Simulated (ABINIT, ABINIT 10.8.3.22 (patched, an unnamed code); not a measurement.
# BaTe (Fm-3m): changed settings of a GW run in ABINIT

What do changed inputs do to GW on BaTe (Fm-3m)?

Main program and level: ABINIT 10.8.3.22 (patched build); PBE and many-body steps on it, plane waves.

Most raw output is cut from this account.

The database entry behind the starting cell differs from later determinations by our own check (about 0.2 % short), so it need not match the best structure at ambient conditions.

## 1. The structure

Symmetry: Fm-3m, No. 225, cubic system. Conventional cell: a = 6.986 Å, b = 6.986 Å, c = 6.986 Å, α = 90.00°, β = 90.00°, γ = 90.00°. Nearest to Ba lie 6 Te at 3.49 Å. Te has 6 Ba at 3.49 Å nearest. Farther neighbours and most contacts between anions are not listed.

The cell and positions come from the Crystallography Open Database and are kept as given unless a step says otherwise. Spin-orbit coupling is left out unless a step names it.

## 2. Screening, 2×2×2 mesh, 69 bands, screening to 114.3 eV

This step: ABINIT 10.8.3.22 (patched build); RPA screening on PBE, plane waves, norm-conserving pseudopotentials.

The RPA dielectric matrix is built and inverted for each q.

run.abi reads:

```
acell 3*1.0 Angstrom
rprim 
  -0.000000000000 3.493000000000 3.493000000000
  3.493000000000 -0.000000000000 3.493000000000
  3.493000000000 3.493000000000 -0.000000000000
ntypat 2
znucl 56 52
natom 2
typat 1 2
xred 
  0.000000000000 0.000000000000 0.000000000000
  0.500000000000 0.500000000000 0.500000000000
pp_dirpath "pseudos"
pseudos "Ba.upf, Te.upf"
ecut 34
ngkpt 2 2 2
nshiftk 1
shiftk 0 0 0
kptopt 1
chksymbreak 0
istwfk *1
occopt 1
irdwfk 1
optdriver 3
nband 69
ecuteps 4.2
inclvkb 2
awtr 1
symchi 1
indata_prefix "in"
outdata_prefix "out"
tmpdata_prefix "tmp"
```

The run is started by

```console
$ abinit run.abi > log
```

It took 12 s on 1 MPI rank of Arm Neoverse V1, shared host; peak memory 0.25 GiB.

This step gave:

```
ε∞ with local fields, on this mesh, along the program's q direction : 11.45
the same without local fields                                       : 13.84
plasma frequency                                                    : 20.51 eV
plane waves in the screening matrix                                 : 259
```

Local fields lower ε∞ by 17 %. On a Γ-centred mesh this coarse the value itself is usually too large, while a short band sum pulls it down.

## 3. Base

The self-energy is evaluated for the states that the input lists, and the levels follow from it, in one-shot runs by the linearised quasiparticle equation.

This step: G0W0 on PBE, plane waves, norm-conserving pseudopotentials.

run.abi: that of step 2 with these lines changed.

```diff
@@ -23,8 +23,17 @@
 irdwfk 1
-optdriver 3
+optdriver 4
 nband 69
+gwcalctyp 0
+ecutsigx 34
+symsigma 1
+nkptgw 2
+kptgw 
+  0.0000000000 0.0000000000 0.0000000000
+  0.5000000000 0.5000000000 0.0000000000
+bdgw 
+  11 17
+  12 15
 ecuteps 4.2
-inclvkb 2
-awtr 1
-symchi 1
+irdscr 1
+ppmodel 1
 indata_prefix "in"
```

The run is started by

```console
$ abinit run.abi > log
```

Wall time 13 s (1 MPI rank); peak memory 0.28 GiB.

Numbers from this step:

```
G0W0 gap on the points computed              : 2.666 eV
starting gap on the mesh                     : 1.541 eV
k of the valence top                         : 0, 0, 0
k of the conduction bottom                   : 0.5, 0.5, 0
Z at the valence top                         : 0.798
Z at the conduction bottom                   : 0.817
least direct G0W0 gap on the computed points : 3.039 eV
```

The gap on the mesh goes from 1.54 eV to 2.67 eV, a correction of +1.13 eV.

## 4. Fewer bands in the self-energy

run.abi: that of step 3 with these lines changed.

```diff
@@ -24,3 +24,3 @@
 optdriver 4
-nband 69
+nband 23
 gwcalctyp 0
```

The run is started by

```console
$ abinit run.abi > log
```

The job ended after 6.7 s (1 MPI rank; peak memory 0.23 GiB).

This step gave:

```yaml
g0w0_gap_on_the_points_computed: 2.397 eV
starting_gap_on_the_mesh: 1.541 eV
k_of_the_valence_top: 0, 0, 0
k_of_the_conduction_bottom: 0.5, 0.5, 0
z_at_the_valence_top: 0.816
z_at_the_conduction_bottom: 0.831
least_direct_g0w0_gap_on_the_computed_points: 2.850 eV
```

## 5. More bands than the file holds

run.abi: that of step 4 with these lines changed.

```diff
@@ -24,3 +24,3 @@
 optdriver 4
-nband 23
+nband 453
 gwcalctyp 0
```

The run is started by

```console
$ abinit run.abi > log
```

It took 2 s on 1 MPI rank; peak memory 0.05 GiB.

The run stopped with an error after 2 s.

The program's words: Number of bands stored WFK file is less than required. WFK mband: 165, self-energy nband: 453

The fault put into this input: more bands than the file holds.

## 6. The runs together

Times are wall times on 1 MPI rank of Arm Neoverse V1, shared host, good to a factor of about two. A run's time includes the screening step that it read.

```csv
run,mesh,bands,screening cutoff (eV),DFT gap (eV),gap on the mesh (eV),direct (eV),ε∞ used,time
base,2×2×2,69,114.3,1.541,2.666,3.039,11.45,24 s
fewer bands in the self-energy,2×2×2,23,114.3,1.541,2.397,2.850,11.45,18 s
```

## 7. Results

```yaml
base: 2.666 eV
fewer_bands_in_the_self_energy: 2.397 eV
known_limits: not at the basis limit; exchange with frozen shells missing; no spin-orbit coupling; coarse k mesh
```

Fewer bands in the self-energy: −0.269 eV against base (keys changed: nband). Bands and cutoff are finite, so the gap is not at the basis limit. The miss can reach some tenths of an eV and take either sign; the mesh is an error of its own. In the G0W0 runs levels were corrected at 2 k points alone, so a gap called «on the mesh» is the least over those, and an edge elsewhere would be missed. The 2×2×2 mesh is coarse for this cell, which bears on the long-range parts of exchange and screening. The norm-conserving file of at least one element keeps a d shell over frozen s and p shells of the same row. Exchange with those shells is missing from the self-energy, an error of 0.3 to 0.9 eV in cases checked, whose sign depends on which edge lies on those atoms. The many-body steps are scalar-relativistic: spin-orbit coupling is not in them.

[Paths, hosts, dates, memory and timing lines, banners, echoed tables and standing remarks are left out of the program output.]

[Logs are printed without paths, hosts, clocks, repeated set-up lines and the standing remarks that a program may print on its own settings, such as how far it seeks lower states.]

[Runs of the session that timed out or met a known fault of the program may be left out.]

[Hosts, paths, dates, database ids (printed as entryN), source tags and the programs' standing remarks are cut or masked in the printed files.]

[G0W0 gaps are taken among the corrected bands and points alone; a level outside them can change the order at an edge.]

[Where the unnamed code stands beside ABINIT at settings called matched, ABINIT's density can come from a denser mesh and the files from another edition; pairs whose starting gaps differed by over 0.03 eV were left out, so agreement reads better than it is.]
